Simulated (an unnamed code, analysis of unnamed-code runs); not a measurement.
# The vacancy V_Al in AlAs (F-43m) at charge −2

One charge state (−2) of a vacancy in AlAs (F-43m), run in a cell of 64 host atoms with 1 Al taken out.

Calculated with the unnamed code; plane-wave PAW DFT, PBE; relaxation and single points of a defect supercell at fixed charge in a uniform background.

### 1. Starting point

The cell holds 63 atoms: 31 Al and 32 As. Cell: a = 11.456 Å, b = 11.456 Å, c = 11.456 Å, α = 90.0°, β = 90.0°, γ = 90.0°. It derives from AlAs (space group F-43m). Nearest the centre at fractional (0.500, 0.500, 0.500): As8 at 2.48 Å, As31 at 2.48 Å, As53 at 2.48 Å, As46 at 2.48 Å, Al58 at 4.05 Å, Al59 at 4.05 Å, Al57 at 4.05 Å, Al19 at 4.05 Å. The cell carries charge −2.

The host's dielectric constants go in as inputs: 9.50 for the electrons alone, 11.56 with the ions, from a response run on this crystal (DFPT, PBE) at that run's own cell.

The cell's shortest repeat is 11.5 Å.

The run is spin-polarised, with the moment locked to 1 μB.

### 2. Geometry, PBE

Each atom starts 0.05 Å or so off its site in a random direction: a symmetric start keeps its symmetry, and would miss off-centre moves and Jahn–Teller distortions. Forces are taken at the zone centre alone. The cell holds 2 electrons more than the neutral one, with a uniform background that keeps it neutral on the whole. The electron count is odd, so at least one spin is unpaired; this run locks the moment at 1 μB.

qm2_M1.relax_smeared/input.yaml reads:

```yaml
crystal:
  lattice:
    - [11.45576723, 0.0, 0.0]
    - [0.0, 0.0, -11.45576723]
    - [0.0, 11.45576723, 0.0]
  atoms:
    - { symbol: Al, position: [0.0, 0.0, 0.0] }
    - { symbol: Al, position: [0.0, 0.25, 0.25] }
    - { symbol: Al, position: [0.25, 0.0, 0.25] }
    - { symbol: Al, position: [0.25, 0.25, 0.0] }
    - { symbol: As, position: [0.125, 0.125, 0.375] }
    - { symbol: As, position: [0.125, 0.375, 0.125] }
    - { symbol: As, position: [0.375, 0.125, 0.125] }
    - { symbol: As, position: [0.375, 0.375, 0.375] }
    - { symbol: Al, position: [0.0, 0.0, 0.5] }
    - { symbol: Al, position: [0.0, 0.25, 0.75] }
    - { symbol: Al, position: [0.25, 0.0, 0.75] }
    - { symbol: Al, position: [0.25, 0.25, 0.5] }
    - { symbol: As, position: [0.125, 0.125, 0.875] }
    - { symbol: As, position: [0.125, 0.375, 0.625] }
    - { symbol: As, position: [0.375, 0.125, 0.625] }
    - { symbol: As, position: [0.375, 0.375, 0.875] }
    - { symbol: Al, position: [0.0, 0.5, 0.0] }
    - { symbol: Al, position: [0.0, 0.75, 0.25] }
    - { symbol: Al, position: [0.25, 0.5, 0.25] }
    - { symbol: Al, position: [0.25, 0.75, 0.0] }
    - { symbol: As, position: [0.125, 0.625, 0.375] }
    - { symbol: As, position: [0.125, 0.875, 0.125] }
    - { symbol: As, position: [0.375, 0.625, 0.125] }
    - { symbol: As, position: [0.375, 0.875, 0.375] }
    - { symbol: Al, position: [0.0, 0.5, 0.5] }
    - { symbol: Al, position: [0.0, 0.75, 0.75] }
    - { symbol: Al, position: [0.25, 0.5, 0.75] }
    - { symbol: Al, position: [0.25, 0.75, 0.5] }
    - { symbol: As, position: [0.125, 0.625, 0.875] }
    - { symbol: As, position: [0.125, 0.875, 0.625] }
    - { symbol: As, position: [0.375, 0.625, 0.625] }
    - { symbol: As, position: [0.375, 0.875, 0.875] }
    - { symbol: Al, position: [0.5, 0.0, 0.0] }
    - { symbol: Al, position: [0.5, 0.25, 0.25] }
    - { symbol: Al, position: [0.75, 0.0, 0.25] }
    - { symbol: Al, position: [0.75, 0.25, 0.0] }
    - { symbol: As, position: [0.625, 0.125, 0.375] }
    - { symbol: As, position: [0.625, 0.375, 0.125] }
    - { symbol: As, position: [0.875, 0.125, 0.125] }
    - { symbol: As, position: [0.875, 0.375, 0.375] }
    - { symbol: Al, position: [0.5, 0.0, 0.5] }
    - { symbol: Al, position: [0.5, 0.25, 0.75] }
    - { symbol: Al, position: [0.75, 0.0, 0.75] }
    - { symbol: Al, position: [0.75, 0.25, 0.5] }
    - { symbol: As, position: [0.625, 0.125, 0.875] }
    - { symbol: As, position: [0.625, 0.375, 0.625] }
    - { symbol: As, position: [0.875, 0.125, 0.625] }
    - { symbol: As, position: [0.875, 0.375, 0.875] }
    - { symbol: Al, position: [0.5, 0.5, 0.0] }
    - { symbol: Al, position: [0.5, 0.75, 0.25] }
    - { symbol: Al, position: [0.75, 0.5, 0.25] }
    - { symbol: Al, position: [0.75, 0.75, 0.0] }
    - { symbol: As, position: [0.625, 0.625, 0.375] }
    - { symbol: As, position: [0.625, 0.875, 0.125] }
    - { symbol: As, position: [0.875, 0.625, 0.125] }
    - { symbol: As, position: [0.875, 0.875, 0.375] }
    - { symbol: Al, position: [0.5, 0.75, 0.75] }
    - { symbol: Al, position: [0.75, 0.5, 0.75] }
    - { symbol: Al, position: [0.75, 0.75, 0.5] }
    - { symbol: As, position: [0.625, 0.625, 0.875] }
    - { symbol: As, position: [0.625, 0.875, 0.625] }
    - { symbol: As, position: [0.875, 0.625, 0.625] }
    - { symbol: As, position: [0.875, 0.875, 0.875] }
  host:
    repeats: [2, 2, 2]
    atoms:
      - { symbol: Al, position: [0.0, 0.0, 0.0] }
      - { symbol: Al, position: [0.0, 0.5, 0.5] }
      # ... 6 more atoms of the perfect host
total_charge: -2
basis:
  ecutwfc: 420
  xc_grid: 2
hamiltonian:
  xc: pbe
kpoints:
  mp_grid: { grid: [1, 1, 1] }
magnetization:
  spin_polarized: true
  initial_magnetization: 1
  spin_locking: { lock_magnetization: hard }
scf:
  occupations: { method: fermi_dirac, width: 0.01 }
  max_iter: 60
output:
  forces: true
  charged_corrections:
    epsilon: 9.5
    static_epsilon: 11.56
    defect_position: [0.5, 0.5, 0.5]
relax:
  f_tol: 0.01
  max_steps: 80
  random_displacement: { amplitude: 0.05, seed: 4181 }
checkpoint:
  write: "../qm2_M1.relax_smeared.run"
  compress: false
  write_wavefunctions: true
  write_every: 100000
```

Run with:

```bash
$ dft run input.yaml --threads 4 --pin off --max-ram 14131MiB --backend cpu --events-out ev --progress --plain --runs-dir out
```

Numbers of over 12 decimals in the logs are rounded to 6 here.

Output:

```text
[... repeated set-up lines and file paths are left out, and long positions are rounded to six places ...]
Engine: dft, aarch64-unknown-linux-gnu
Pseudopotentials: kind: paw
Pseudopotential: Al, paw, valence charge 3, recommended cutoff 420 eV (normal), Al.paw
Pseudopotential: As, paw, valence charge 15, recommended cutoff 420 eV (normal), As.paw
Functional definition: PBE
  parameter kappa = 0.804
  parameter beta = 0.066725
  exchange = pbe_x(kappa = kappa, mu = beta*pi^2/3)
  correlation = pbe_c(beta = beta)
Crystal: 63 atoms, lattice volume = 1503.393 Å³
Basis set: ecut = 420 eV, 29423 PW (Γ), exchange–correlation on 160×160×160 points (8 copies of the dense FFT grid, shifted against one another)
Bands: 351, of which v1, the nominal top of the filled ones, is band 288 counted from 1 (287 counted from 0)
Symmetry: 1 space group operations
k-points: 1
Non-local potential: Al, projectors of the file, l = 0: 2, l = 1: 2, l = 2: 1
Non-local potential: As, projectors of the file, l = 0: 2, l = 1: 2, l = 2: 3, l = 3: 1
PAW form: soft (Blöchl's): semilocal exchange-correlation on the pseudo side does not see the compensation charge
PAW one-centre angular grid: Al, 110 points (default); XC on 64 Gauss nodes
PAW one-centre angular grid: As, 590 points (default); XC on 64 Gauss nodes
Initial density: superposition of atomic densities (chi_scale 0.1, normalization cell)
Starting moments: Σ|m| = 1 μB on 63 of 63 sites
Initial wavefunctions: pseudopotential atomic-orbital guess
Functional: x = pbe(κ = 0.804, μ = 0.219515), c = pbe(β = 0.066725)
SCF iter   1: F=—  HF=-172073.987995 eV  |F-HF|=—  |Δ(HF+E_count)|=         —  Δρ=1.90e-2 (↑1.90e-2 ↓1.83e-2)  dr2=2.53e1  dr2_m=3.54e-2  M=1.000 μB ∫|m|=1.011 μB  β_m=0.30  ethr=3.10e-3  ⟨swp⟩=5.0  Hψ=2492  notcnv=0  defer=82
preconditioner: auto → Kerker (q_TF=auto, 2.324 Å⁻¹)  [metal: Δε(μ)=0.021 eV  Ē_g=8.471 eV  σ=0.010 eV  W_gap=0.49  n_scr=304 (ndim 8)  ℏωp=15.3 eV  f_vac=0.000  D(μ)=39.29/eV (n_scr^D=250)]
spin=Collinear: Kerker preconditioning applied to the charge; magnetization (m = ρ↑ − ρ↓) channel mixes plain (no charge-response kernel on spin).
SCF iter   2: F=—  HF=-172072.211646 eV  |F-HF|=—  |Δ(HF+E_count)|=    1.78e0  Δρ=1.49e-2 (↑1.49e-2 ↓1.44e-2)  dr2=1.59e1  dr2_m=1.75e-2  M=1.000 μB ∫|m|=1.015 μB  β_m=0.61  ethr=3.10e-3  ⟨swp⟩=1.0  Hψ=808  notcnv=0  defer=86
SCF iter   3: F=—  HF=-172069.064733 eV  |F-HF|=—  |Δ(HF+E_count)|=    3.15e0  Δρ=2.76e-3 (↑2.46e-3 ↓2.76e-3)  dr2=8.07e-1  dr2_m=6.39e-3  M=1.000 μB ∫|m|=1.081 μB  β_m=0.62  ethr=2.77e-3  ⟨swp⟩=2.0  Hψ=846  notcnv=0  defer=90
SCF iter   4: F=—  HF=-172069.037574 eV  |F-HF|=—  |Δ(HF+E_count)|=   2.72e-2  Δρ=1.69e-3 (↑1.50e-3 ↓1.69e-3)  dr2=3.10e-1  dr2_m=2.73e-3  M=1.000 μB ∫|m|=1.087 μB  β_m=0.81  ethr=1.40e-4  ⟨swp⟩=2.0  Hψ=1326  notcnv=0  defer=118
SCF iter   5: F=—  HF=-172069.141139 eV  |F-HF|=—  |Δ(HF+E_count)|=   1.04e-1  Δρ=1.93e-3 (↑5.42e-4 ↓1.93e-3)  dr2=2.68e-1  dr2_m=1.21e-2  M=1.000 μB ∫|m|=1.094 μB  β_m=0.68  ethr=5.39e-5  ⟨swp⟩=2.5  Hψ=869  notcnv=0  defer=118
SCF iter   6: F=—  HF=-172069.142516 eV  |F-HF|=—  |Δ(HF+E_count)|=   1.38e-3  Δρ=5.80e-4 (↑3.69e-4 ↓5.80e-4)  dr2=5.25e-2  dr2_m=7.56e-4  M=1.000 μB ∫|m|=1.082 μB  β_m=0.84  ethr=4.67e-5  ⟨swp⟩=2.0  Hψ=888  notcnv=0  defer=118
SCF iter   7: F=—  HF=-172069.147321 eV  |F-HF|=—  |Δ(HF+E_count)|=   4.80e-3  Δρ=6.68e-4 (↑1.90e-4 ↓6.68e-4)  dr2=3.67e-2  dr2_m=1.47e-3  M=1.000 μB ∫|m|=1.082 μB  β_m=0.74  ethr=9.13e-6  ⟨swp⟩=2.5  Hψ=835  notcnv=0  defer=118
SCF iter   8: F=—  HF=-172069.146246 eV  |F-HF|=—  |Δ(HF+E_count)|=   1.07e-3  Δρ=2.33e-4 (↑1.46e-4 ↓2.33e-4)  dr2=1.03e-2  dr2_m=1.16e-4  M=1.000 μB ∫|m|=1.081 μB  β_m=0.80  ethr=6.38e-6  ⟨swp⟩=2.0  Hψ=874  notcnv=0  defer=118
SCF iter   9: F=—  HF=-172069.145770 eV  |F-HF|=—  |Δ(HF+E_count)|=   4.76e-4  Δρ=2.13e-4 (↑6.82e-5 ↓2.13e-4)  dr2=5.48e-3  dr2_m=1.39e-4  M=1.000 μB ∫|m|=1.081 μB  β_m=0.87  ethr=1.79e-6  ⟨swp⟩=2.0  Hψ=988  notcnv=0  defer=118
SCF iter  10: F=—  HF=-172069.145720 eV  |F-HF|=—  |Δ(HF+E_count)|=   5.02e-5  Δρ=1.18e-4 (↑4.11e-5 ↓1.18e-4)  dr2=1.92e-3  dr2_m=4.08e-5  M=1.000 μB ∫|m|=1.081 μB  β_m=0.80  ethr=9.54e-7  ⟨swp⟩=2.0  Hψ=870  notcnv=0  defer=118
SCF iter  11: F=—  HF=-172069.145672 eV  |F-HF|=—  |Δ(HF+E_count)|=   4.82e-5  Δρ=1.20e-4 (↑2.59e-5 ↓1.20e-4)  dr2=1.12e-3  dr2_m=4.79e-5  M=1.000 μB ∫|m|=1.081 μB  β_m=0.67  ethr=3.34e-7  ⟨swp⟩=2.0  Hψ=909  notcnv=0  defer=118
SCF iter  12: F=—  HF=-172069.145645 eV  |F-HF|=—  |Δ(HF+E_count)|=   2.71e-5  Δρ=2.16e-5 (↑1.31e-5 ↓2.16e-5)  dr2=7.25e-5  dr2_m=1.02e-6  M=1.000 μB ∫|m|=1.081 μB  β_m=0.62  ethr=1.94e-7  ⟨swp⟩=2.0  Hψ=861  notcnv=0  defer=118
SCF iter  13: F=—  HF=-172069.145638 eV  |F-HF|=—  |Δ(HF+E_count)|=   7.13e-6  Δρ=1.11e-5 (↑8.25e-6 ↓1.11e-5)  dr2=1.40e-5  dr2_m=2.07e-7  M=1.000 μB ∫|m|=1.081 μB  β_m=0.69  ethr=1.26e-8  ⟨swp⟩=2.0  Hψ=880  notcnv=0  defer=118
SCF iter  14: F=—  HF=-172069.145642 eV  |F-HF|=—  |Δ(HF+E_count)|=   3.73e-6  Δρ=1.29e-5 (↑3.14e-6 ↓1.29e-5)  dr2=1.19e-5  dr2_m=5.42e-7  M=1.000 μB ∫|m|=1.081 μB  β_m=0.62  ethr=2.43e-9  ⟨swp⟩=2.0  Hψ=870  notcnv=0  defer=118
SCF iter  15: F=—  HF=-172069.145641 eV  |F-HF|=—  |Δ(HF+E_count)|=   3.51e-7  Δρ=5.23e-6 (↑2.65e-6 ↓5.23e-6)  dr2=3.27e-6  dr2_m=7.23e-8  M=1.000 μB ∫|m|=1.081 μB  β_m=0.65  ethr=2.07e-9  ⟨swp⟩=2.0  Hψ=815  notcnv=0  defer=118
SCF iter  16: F=—  HF=-172069.145642 eV  |F-HF|=—  |Δ(HF+E_count)|=   4.50e-7  Δρ=2.63e-6 (↑1.42e-6 ↓2.63e-6)  dr2=1.13e-6  dr2_m=1.68e-8  M=1.000 μB ∫|m|=1.081 μB  β_m=0.82  ethr=4.35e-10  ⟨swp⟩=3.0  Hψ=1580  notcnv=0
SCF iter  17: F=-172069.145641 eV  HF=-172069.145642 eV  |F-HF|=1.35e-7  |Δ(HF+E_count)|=   1.05e-8  Δρ=1.24e-6 (↑6.46e-7 ↓1.24e-6)  dr2=2.17e-7  dr2_m=3.95e-9  M=1.000 μB ∫|m|=1.081 μB  ethr=1.96e-10  ⟨swp⟩=3.0  Hψ=1560  notcnv=0
SCF 1 converged in 17 iterations: F = -172069.145641 eV  dr2 = 2.17e-7
  greatest PAW one-centre occupation: 0.999 electrons in one spin orbital (limit 2), on the As atom at site 30 (counted from 0), in its partial waves of l = 2
relax step   1: F+E_penalty+E_count = -172069.14564145 eV  Δ(F+E_penalty+E_count) = +0.000e0 eV  max|allowed force component| = 9.073e-1 eV/Å  Δτ_max = 0.0000 Å  (17 SCF iters, dr2 threshold 2.50e-6 eV, accepted)
[... the SCF cycles and remarks between the steps are left out from here to the last step ...]
relax step   2: F+E_penalty+E_count = -172069.98731762 eV  Δ(F+E_penalty+E_count) = -8.417e-1 eV  max|allowed force component| = 2.372e-1 eV/Å  Δτ_max = 0.1951 Å  (11 SCF iters, dr2 threshold 5.14e-5 eV, accepted)
[...]
relax step  15: F+E_penalty+E_count = -172070.05608500 eV  Δ(F+E_penalty+E_count) = -1.301e-3 eV  max|allowed force component| = 1.639e-2 eV/Å  Δτ_max = 0.0181 Å  (7 SCF iters, dr2 threshold 4.46e-7 eV, accepted)
relax step  16: F+E_penalty+E_count = -172070.05760341 eV  Δ(F+E_penalty+E_count) = -1.518e-3 eV  max|allowed force component| = 3.185e-2 eV/Å  Δτ_max = 0.0844 Å  (10 SCF iters, accepted)
relax step  17: F+E_penalty+E_count = -172070.05848737 eV  Δ(F+E_penalty+E_count) = -8.840e-4 eV  max|allowed force component| = 4.281e-2 eV/Å  Δτ_max = 0.0405 Å  (7 SCF iters, dr2 threshold 2.21e-7 eV, accepted)
relax step  18: F+E_penalty+E_count = -172070.05074705 eV  Δ(F+E_penalty+E_count) = +7.740e-3 eV  max|allowed force component| = 9.297e-2 eV/Å  Δτ_max = 0.0951 Å  (12 SCF iters, dr2 threshold 1.83e-6 eV, rejected (line search))
relax step  19: F+E_penalty+E_count = -172070.05963336 eV  Δ(F+E_penalty+E_count) = -1.146e-3 eV  max|allowed force component| = 1.265e-2 eV/Å  Δτ_max = 0.0243 Å  (9 SCF iters, accepted)
SCF iter   1: F=—  HF=-172070.059753 eV  |F-HF|=—  |Δ(HF+E_count)|=         —  Δρ=7.32e-5 (↑6.86e-5 ↓7.32e-5)  dr2=2.58e-4  dr2_m=1.51e-5  M=1.000 μB ∫|m|=1.122 μB  β_m=0.30  ethr=1.45e-6  ⟨swp⟩=4.0  Hψ=1400  notcnv=0  defer=118
SCF iter   2: F=—  HF=-172070.059735 eV  |F-HF|=—  |Δ(HF+E_count)|=   1.75e-5  Δρ=5.27e-5 (↑5.09e-5 ↓5.27e-5)  dr2=1.31e-4  dr2_m=7.60e-6  M=1.000 μB ∫|m|=1.122 μB  β_m=0.65  ethr=4.48e-8  ⟨swp⟩=1.5  Hψ=812  notcnv=0  defer=118
SCF iter   3: F=—  HF=-172070.059731 eV  |F-HF|=—  |Δ(HF+E_count)|=   4.34e-6  Δρ=9.92e-6 (↑6.29e-6 ↓9.92e-6)  dr2=6.22e-6  dr2_m=3.01e-7  M=1.000 μB ∫|m|=1.122 μB  β_m=0.62  ethr=2.28e-8  ⟨swp⟩=2.0  Hψ=1095  notcnv=0  defer=118
SCF iter   4: F=—  HF=-172070.059734 eV  |F-HF|=—  |Δ(HF+E_count)|=   3.61e-6  Δρ=2.90e-6 (↑2.90e-6 ↓2.80e-6)  dr2=4.42e-7  dr2_m=1.71e-8  M=1.000 μB ∫|m|=1.122 μB  β_m=0.76  ethr=1.08e-9  ⟨swp⟩=2.0  Hψ=1101  notcnv=0  defer=118
iter 5 did not close the SCF: its close was put off for a magnetic moment that had not settled (scf_convergence_deferred on its scf_iter line)
SCF iter   5: F=-172070.059735 eV  HF=-172070.059735 eV  |F-HF|=1.79e-8  |Δ(HF+E_count)|=   2.09e-7  Δρ=1.06e-6 (↑7.66e-7 ↓1.06e-6)  dr2=7.44e-8  dr2_m=3.15e-9  M=1.000 μB ∫|m|=1.122 μB  β_m=0.80  ethr=1.74e-11  ⟨swp⟩=4.0  Hψ=1995  notcnv=0
SCF iter   6: F=-172070.059735 eV  HF=-172070.059735 eV  |F-HF|=7.51e-9  |Δ(HF+E_count)|=   2.26e-8  Δρ=3.57e-7 (↑2.81e-7 ↓3.57e-7)  dr2=1.45e-8  dr2_m=2.01e-10  M=1.000 μB ∫|m|=1.122 μB  ethr=1.29e-11  ⟨swp⟩=2.0  Hψ=2129  notcnv=0
SCF 20 converged in 6 iterations: F = -172070.059735 eV  dr2 = 1.45e-8
relax step  20: F+E_penalty+E_count = -172070.05973455 eV  Δ(F+E_penalty+E_count) = -1.012e-4 eV  max|allowed force component| = 6.343e-3 eV/Å  Δτ_max = 0.0064 Å  (6 SCF iters, accepted)
NSCF: frozen V_eff on 1 k-points
the band table was solved once a step of the walk had ended and its energy, with any forces and stress, was formed, with the checks that follow a solve (2856 applications of the Hamiltonian). They found nothing against the state; [...]
SCF converged after 6 iterations
Stability checked in part: among states of this total moment the steps that led to this state did not find it unstable. No probe was made; neither looks for a lower state of another moment (fixed_total_moment; see scf.lower_state_search)
Magnetization: 1.0000 μB (288.0000 up, 287.0000 down)
Absolute magnetization: 1.1189 μB (∫|ρ↑−ρ↓|, with the PAW one-centre terms)
Spin contamination: 0.0024 ħ² per cell (⟨S²⟩ above its minimum at these occupations)
Per-site moments (μB) at R_I (Å): [(0.000261696, 1.023832), (0.000645227, 1.024855), (-0.000156866, 1.023041), [... 60 left out ...]
Free energy (F): -172070.059735 eV
Harris-Foulkes:  -172070.059735 eV  (|F-HF|=7.51e-9)
Internal energy: -172070.058501 eV  (E = F + TS)
E sigma→0 (E₀):  -172070.059118 eV
Entropy (-TS):   -0.001234 eV (-0.020 meV/atom)
Fermi energy:    6.356598 (↑ 6.812952, ↓ 6.356425) eV
--- Per-component energies (eV) ---
  E_band       = -8746.093523
  E_kinetic    = 4029.453845
  E_local      = -68608.882530  (includes V_loc(G=0)·N_el)
  E_nonlocal   = -21133.314030
  E_hartree    = 36561.595820
  E_xc         = -3772.783486
  E_vxc        = -3442.596015  (∫ρ·V_xc dr)
  E_paw        = -73230.081757  (= ΣΔE_a)
  E_vpaw       = 7286.053530  (= ΣTr[D̂ρ^β])
  E_aug_tail   = 0.000212  (compensation charges beyond the density's cutoff)
  E_ewald      = -45916.046575
  E_smearing   = -0.001234  (= −TS)
  E_closure    = -0.000000  (closes the sum)
  E_deformation_potential = -24.649644  (in the stress; not in F)
  Σ components = -172070.059735   (vs F -172070.059735, Δ=0.00e0)
--- Forces (eV/Å), atoms counted from 1 ---
  atom   1  Al     0.00019711    -0.00073768    -0.00032568
  atom   2  Al    -0.00023408    -0.00121255    -0.00083113
  [... 5 atoms left out ...]
  atom   8  As    -0.00139298    -0.00019881     0.00015105
  [... 3 atoms left out ...]
  atom  12  Al     0.00009917     0.00265669     0.00033623
  [... 6 atoms left out ...]
  atom  19  Al    -0.00049645    -0.00197426    -0.00145766
  [... 7 atoms left out ...]
  atom  27  Al    -0.00157811     0.00318624     0.00375576
  atom  28  Al    -0.00084726    -0.00235980    -0.00209186
  [... 2 atoms left out ...]
  atom  31  As     0.00634308     0.00011698    -0.00112537
  [... 12 atoms left out ...]
  atom  44  Al    -0.00207244    -0.00290725    -0.00246620
  [... 1 atom left out ...]
  atom  46  As     0.00156735    -0.00128779     0.00229248
  [... 3 atoms left out ...]
  atom  50  Al    -0.00047189    -0.00157861    -0.00029953
  [... 2 atoms left out ...]
  atom  53  As     0.00217567    -0.00358800     0.00250859
  [... 10 atoms left out ...]
  max |Σ_I F_I| component: 1.15e-5 eV/Å
--- Charged-cell corrections in eV (Makov–Payne, q = -2.000 e, ε = 11.560) ---
  F (periodic)     = -172070.059735  (uncorrected; the corrections below are reported, never added to it)
  E_corr1          = +0.617028  (monopole, q²α_M/2εL)
  F Makov-Payne    = -172069.442707  (F + E_corr1; no measured alignment; for a localised charge, not one spread in a band: unchecked)
  no potential alignment in this run, which stands beside a crystal: run the host's input off dft write-host-input, and read the two finished runs by dft place-levels (neither reads a slab, a wire or a sheet, whose cell leaves a vacuum)
--- Band table (eV) ---
  k-point 0 ↑: bands = ["-28.6137", "-28.6133", "-28.6125", "-28.6093", [... 343 left out ...] "11.3922", "11.3991", "11.4126", "11.4129"]
  k-point 0 ↓: bands = ["-28.6049", "-28.6044", "-28.6037", "-28.6027", [... 343 left out ...] "11.3981", "11.4049", "11.4165", "11.4167"]
--- Relaxed structure (20 steps of the walk, 16 accepted, 0 SCFs on fresh bases) ---
  F+E_penalty+E_count = -172070.05973455 eV   max|allowed force component| = 6.343e-3 eV/Å
  atoms:
    - { symbol: Al, position: [9.378851190054176e-5, -8.869273293333513e-5, -0.000359] }
    - { symbol: Al, position: [-0.001271, 0.251186, 0.250944] }
    [... 5 atoms left out ...]
    - { symbol: As, position: [0.382065, 0.385652, 0.385395] }
    [... 3 atoms left out ...]
    - { symbol: Al, position: [0.254509, 0.253719, 0.492171] }
    [... 6 atoms left out ...]
    - { symbol: Al, position: [0.254532, 0.492457, 0.253463] }
    [... 7 atoms left out ...]
    - { symbol: Al, position: [0.251292, 0.497979, 0.748411] }
    - { symbol: Al, position: [0.251278, 0.748691, 0.497700] }
    [... 2 atoms left out ...]
    - { symbol: As, position: [0.372111, 0.627810, 0.627540] }
    [... 12 atoms left out ...]
    - { symbol: Al, position: [0.743537, 0.256452, 0.506561] }
    [... 1 atom left out ...]
    - { symbol: As, position: [0.614359, 0.385682, 0.617798] }
    [... 3 atoms left out ...]
    - { symbol: Al, position: [0.507508, 0.745525, 0.253484] }
    [... 2 atoms left out ...]
    - { symbol: As, position: [0.614366, 0.618050, 0.385429] }
    [... 10 atoms left out ...]
```

Elapsed: 9.7 min, on 4 threads of Arm Neoverse V1, shared host; peak memory 3 GiB; 38 min of CPU time.

Step by step:

```csv
step,energy less that of the first step (eV),largest force component (eV/Å)
1,0.0000,0.9073
2,-0.8417,0.2372
3,-0.8973,0.0491
4,-0.9009,0.0144
5,-0.9014,0.0159
6,-0.9019,0.0182
7,-0.8991,0.0686
8,-0.9026,0.0201
9,-0.8859,0.1944
10,-0.9037,0.0192
11,-0.9038,0.0954
12,-0.8893,0.2350
13,-0.9084,0.0574
14,-0.9091,0.0351
15,-0.9104,0.0164
16,-0.9120,0.0319
17,-0.9128,0.0428
18,-0.9051,0.0930
19,-0.9140,0.0126
20,-0.9141,0.0063
```

Relaxation steps 7, 9, 12, 18 were tried and not accepted.

The atoms that moved most (Å, from the sites as typed, ahead of the random displacement, the mean shift of all atoms taken out):

```csv
atom,dx,dy,dz,length
As8,0.084,0.119,-0.119,0.188
As53,-0.119,0.120,0.082,0.188
As46,-0.119,-0.082,-0.119,0.188
Al44,-0.071,0.075,-0.071,0.126
Al51,-0.071,0.071,-0.075,0.125
Al34,-0.076,0.071,-0.071,0.125
Al19,0.055,0.040,0.089,0.112
Al12,0.054,-0.089,-0.040,0.112
```

The largest force component ends at 0.0063 eV/Å, within the tolerance of 0.01 eV/Å. The energy fell by 0.91 eV, counted from the randomly displaced start.

Neighbours of the ideal centre at the end:

```csv
atom,distance (Å)
As46,2.292
As8,2.295
As53,2.295
As31,2.535
Al44,3.946
Al51,3.949
Al34,3.949
Al42,3.982
Al58,3.983
Al12,3.985
Al59,3.986
Al19,3.986
Al50,3.987
Al57,4.027
Al27,4.027
Al28,4.029
```

(Part 1 of 2 ends here.)

[Logs are printed without paths, hosts, clocks, repeated set-up lines and the standing remarks that a program may print on its own settings, such as how far it seeks lower states.]

[Hosts, paths, dates, database ids (printed as entryN), source tags and the programs' standing remarks are cut or masked in the printed files.]

[A defect's name tells the site on which it was built; relaxed atoms can leave that site.]

[For some hosts the program warned that the k-mesh of the response run may be too coarse for force constants and the static dielectric constant; such warnings are not shown here.]
